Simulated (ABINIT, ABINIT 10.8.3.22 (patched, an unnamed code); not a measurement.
# BP (F-43m): G0W0 with ABINIT, start to end

Wanted: ground state, empty states, screening and self-energy for BP (F-43m).

Method: PBE and many-body steps on it, plane waves, in ABINIT 10.8.3.22 (patched build).

## 1. Set-up

It takes space group F-43m (No. 216, cubic). The conventional cell has a = 4.538 Å, b = 4.538 Å, c = 4.538 Å, α = 90.00°, β = 90.00°, γ = 90.00°. B has 4 P at 1.97 Å nearest. Nearest to P lie 4 B at 1.97 Å. Farther neighbours are not listed.

The cell and positions come from the Crystallography Open Database and are kept as given unless a step says otherwise.

## 2. Ground state

This step: ABINIT 10.8.3.22 (patched build); DFT, PBE, plane waves, norm-conserving pseudopotentials.

The ground-state density comes first.

File run.abi:

```
acell 3*1.0 Angstrom
rprim 
  0.000000000000 2.269000000000 2.269000000000
  2.269000000000 0.000000000000 2.269000000000
  2.269000000000 2.269000000000 0.000000000000
ntypat 2
znucl 5 15
natom 2
typat 1 2
xred 
  0.000000000000 0.000000000000 0.000000000000
  0.250000000000 0.250000000000 0.250000000000
pp_dirpath "pseudos"
pseudos "B.upf, P.upf"
ecut 34
ngkpt 8 8 8
nshiftk 1
shiftk 0 0 0
kptopt 1
chksymbreak 0
nband 9
occopt 1
tolvrs 1e-10
nstep 60
prtwf 0
optforces 0
optstress 0
indata_prefix "in"
outdata_prefix "out"
tmpdata_prefix "tmp"
```

Run with:

```sh
> abinit run.abi > log
```

Numbers of over 12 decimals in the logs are rounded to 6 here.

Log:

```text
.Version 10.8.3.22 of ABINIT. v10.8.2 released Aug 2026.

 Symmetries : space group F-4 3 m (#216); Bravais cF (face-center cubic)
================================================================================
 Values of the parameters that define the memory need of the present run
     intxc =       0    ionmov =       0      iscf =       7    lmnmax =       6
     lnmax =       6     mgfft =      32  mpssoang =       3    mqgrid =    3001
     natom =       2  nloc_mem =       1    nspden =       1   nspinor =       1
    nsppol =       1      nsym =      24    n1xccc =    2501    ntypat =       2
    occopt =       1   xclevel =       2
-    mband =           9        mffmem =           1         mkmem =          29
       mpw =        1506          nfft =       32768          nkpt =          29
================================================================================
  Rough estimation (10% accuracy) of disk space for files :
================================================================================

--------------------------------------------------------------------------------
------------- Echo of variables that govern the present computation ------------
--------------------------------------------------------------------------------
 -outvars: echo values of preprocessed input variables --------
            acell      1.8897261259E+00  1.8897261259E+00  1.8897261259E+00 Bohr

      chksymbreak           0
             ecut      3.40000000E+01 Hartree
-          fftalg         112

              ixc     -101130
              kpt      0.00000000E+00  0.00000000E+00  0.00000000E+00
                       1.25000000E-01  0.00000000E+00  0.00000000E+00
                       2.50000000E-01  0.00000000E+00  0.00000000E+00
                       3.75000000E-01  0.00000000E+00  0.00000000E+00
                       5.00000000E-01  0.00000000E+00  0.00000000E+00
                       1.25000000E-01  1.25000000E-01  0.00000000E+00
                       2.50000000E-01  1.25000000E-01  0.00000000E+00
                       3.75000000E-01  1.25000000E-01  0.00000000E+00
                       5.00000000E-01  1.25000000E-01  0.00000000E+00
   [... 18 further rows ...]
                      -3.75000000E-01  5.00000000E-01  1.25000000E-01
                      -2.50000000E-01  5.00000000E-01  2.50000000E-01
         kptrlatt        8    0    0      0    8    0      0    0    8
          kptrlen      4.85107901E+01
P           mkmem          29
            natom           2
            nband           9
            ngfft          32      32      32
             nkpt          29
            nstep          60
             nsym          24
           ntypat           2
              occ      2.000000  2.000000  2.000000  2.000000  0.000000  0.000000
[...]
optforces           0
        optstress           0
            prtwf           0
            rprim      0.0000000000E+00  2.2690000000E+00  2.2690000000E+00
[...]
spgroup         216

           tolvrs      1.00000000E-10

             xred      0.0000000000E+00  0.0000000000E+00  0.0000000000E+00
[...]
znucl        5.00000   15.00000

================================================================================

 chkinp: Checking input parameters for consistency.

================================================================================
== DATASET  1 ==================================================================
-   mpi_nproc: 1, omp_nthreads: -1 (-1 if OMP is not activated)

--- !DatasetInfo
iteration_state: {dtset: 1, }
dimensions: {natom: 2, nkpt: 29, mband: 9, nsppol: 1, nspinor: 1, nspden: 1, mpw: 1506, }
cutoff_energies: {ecut:  34.0, pawecutdg:  -1.0, }
electrons: {nelect:   8.00000000E+00, charge:   0.00000000E+00, occopt:   1.00000000E+00, tsmear:   1.00000000E-02, }

 Real(R)+Recip(G) space primitive vectors, cartesian coordinates (Bohr,Bohr^-1):
 R(1)=  0.0000000  4.2877886  4.2877886  G(1)= -0.1166102  0.1166102  0.1166102
 R(2)=  4.2877886  0.0000000  4.2877886  G(2)=  0.1166102 -0.1166102  0.1166102
 R(3)=  4.2877886  4.2877886  0.0000000  G(3)=  0.1166102  0.1166102 -0.1166102
 Unit cell volume ucvol=  1.5766311E+02 bohr^3
 Angles (23,13,12)=  6.00000000E+01  6.00000000E+01  6.00000000E+01 degrees

 getcut: wavevector=  0.0000  0.0000  0.0000  ngfft=  32  32  32
         ecut(hartree)=     34.000   => boxcut(ratio)=   2.01047

--- Pseudopotential description ------------------------------------------------
- B Generated using ONCVPSP code by D. R. Hamann
-  5.00000   3.00000  171031                  znucl, zion, pspdat
12 -101130 1 -1 1534                          pspcod,pspxc,lmax,lloc,mmax
     nproj     2     2     0
  pspatm : epsatm=    3.38844616
         --- l  ekb(1:nproj) -->
[...]
pspatm: atomic psp has been read  and splines computed

- P Generated using ONCVPSP code by D. R. Hamann
- 15.00000   5.00000  171031                  znucl, zion, pspdat
12 -101130 2 -1 1298                          pspcod,pspxc,lmax,lloc,mmax
     nproj     2     2     2
  pspatm : epsatm=    8.05910421
         --- l  ekb(1:nproj) -->
[...]
2   -3.154982   -0.827415
 pspatm: atomic psp has been read  and splines computed

   9.15804030E+01                                ecore*ucvol(ha*bohr**3)
--------------------------------------------------------------------------------

_setup2: Arith. and geom. avg. npw (full set) are    1493.475    1493.449

================================================================================

--- !BeginCycle
iteration_state: {dtset: 1, }
solver: {iscf: 7, nstep: 60, nline: 4, wfoptalg: 0, }
tolerances: {tolvrs: 1.00E-10, }

     iter   Etot(hartree)      deltaE(h)  residm     vres2
 ETOT  1  -9.869870    -9.870E+00 5.216E-02 9.030E+01
 ETOT  2  -9.892252    -2.238E-02 4.815E-03 1.817E+01
 ETOT  3  -9.896686    -4.435E-03 5.351E-03 1.261E-01
 ETOT  4  -9.896710    -2.323E-05 7.433E-03 2.373E-03
 ETOT  5  -9.896710    -1.775E-07 5.378E-03 4.971E-05
 ETOT  6  -9.896710    -3.537E-09 2.331E-03 6.175E-07
 ETOT  7  -9.896710    -5.025E-11 7.999E-04 1.692E-08
 ETOT  8  -9.896710    -8.864E-13 1.683E-04 3.445E-10
 ETOT  9  -9.896710     2.025E-13 6.151E-05 1.548E-12

 At SCF step    9       vres2   =  1.55E-12 < tolvrs=  1.00E-10 =>converged.

--- !ResultsGS
iteration_state: {dtset: 1, }
comment   : Summary of ground state results
lattice_vectors:
- [  0.0000000,   4.2877886,   4.2877886, ]
- [  4.2877886,   0.0000000,   4.2877886, ]
- [  4.2877886,   4.2877886,   0.0000000, ]
lattice_lengths: [   6.06385,    6.06385,    6.06385, ]
lattice_angles: [ 60.000,  60.000,  60.000, ] # degrees, (23, 13, 12)
lattice_volume:   1.5766311E+02
convergence: {deltae:  2.025E-13, res2:  1.548E-12, residm:  6.151E-05, diffor:  0.000E+00, }
etotal    :  -9.89670974E+00
entropy   :   0.00000000E+00
fermie    :   2.67006735E-01
cartesian_stress_tensor: null
pressure_GPa: null
xred      :
- [  0.0000E+00,   0.0000E+00,   0.0000E+00,  B]
- [  2.5000E-01,   2.5000E-01,   2.5000E-01,  P]
cartesian_forces: null
force_length_stats: {min: null, max: null, mean: null, }

 Integrated electronic density in atomic spheres:
 ------------------------------------------------
 Atom  Sphere_radius  Integrated_density
    1        2.00000          2.70990900
    2        2.00000          2.92263652
================================================================================

 ----iterations are completed or convergence reached----

 Mean square residual over all n,k,spin=   47.057E-08; max=  61.505E-06
 reduced coordinates (array xred) for    2 atoms
       0.000000000000      0.000000000000      0.000000000000
       0.250000000000      0.250000000000      0.250000000000
 rms dE/dt=  0.0000E+00; max dE/dt=  0.0000E+00; dE/dt below (all hartree)
    1       0.000000000000      0.000000000000      0.000000000000
    2       0.000000000000      0.000000000000      0.000000000000

 cartesian coordinates (angstrom) at end:
    1      0.000000     0.000000     0.000000
    2      1.134500     1.134500     1.134500
 length scales=  1.889726125908  1.889726125908  1.889726125908 bohr
              =  1.000000000000  1.000000000000  1.000000000000 angstroms
 prteigrs : about to open file out_EIG
 Fermi (or HOMO) energy (hartree) =   0.26701   Average Vxc (hartree)=  -0.39956
 Eigenvalues (hartree) for nkpt=  29  k points:
 kpt#   1, nband=  9, wtk=  0.00195, kpt=  0.0000  0.0000  0.0000 (reduced coord)
  -0.30111    0.26701    0.26701    0.26701    0.39220    0.39220    0.39220    0.53740
   0.69048
 prteigrs : prtvol=0 or 1, do not print more k-points.

--- !EnergyTerms
iteration_state     : {dtset: 1, }
comment             : Components of total free energy in Hartree
kinetic             :  4.64395738634319E+00
hartree             :  6.30836753486010E-01
xc                  : -3.32226206940713E+00
Ewald energy        : -1.04916197636976E+01
psp_core            :  5.80861330051174E-01
local_psp           : -2.96903600272400E+00
non_local_psp       :  1.03055262904094E+00
total_energy        : -9.89670973690742E+00
total_energy_eV     : -2.69303191215349E+02
band_energy         :  2.27567509801305E-01

== END DATASET(S) ==============================================================
================================================================================

 -outvars: echo values of variables after computation  --------
           etotal     -9.8967097369E+00
            nband           9
             nkpt          29
          spgroup         216
 [... the other variables as echoed above ...]

 Calculation completed.
```

It took 8.1 s on 1 MPI rank of Arm Neoverse V2, shared host; peak memory 0.06 GiB.

Numbers from this step:

```
total energy               : -269.3032 eV
gap                        : 1.280 eV
k of the valence top       : 0, 0, 0
k of the conduction bottom : 0.375, 0.375, 0
least direct gap           : 3.407 eV
```

The gap is indirect, with the least direct gap 2.13 eV higher.

(Part 1 of 3 ends here.)

[Paths, hosts, dates, memory and timing lines, banners, echoed tables and standing remarks are left out of the program output.]

[Logs are printed without paths, hosts, clocks, repeated set-up lines and the standing remarks that a program may print on its own settings, such as how far it seeks lower states.]

[Runs of the session that timed out or met a known fault of the program may be left out.]

[Hosts, paths, dates, database ids (printed as entryN), source tags and the programs' standing remarks are cut or masked in the printed files.]

[G0W0 gaps are taken among the corrected bands and points alone; a level outside them can change the order at an edge.]

[Where the unnamed code stands beside ABINIT at settings called matched, ABINIT's density can come from a denser mesh and the files from another edition; pairs whose starting gaps differed by over 0.03 eV were left out, so agreement reads better than it is.]
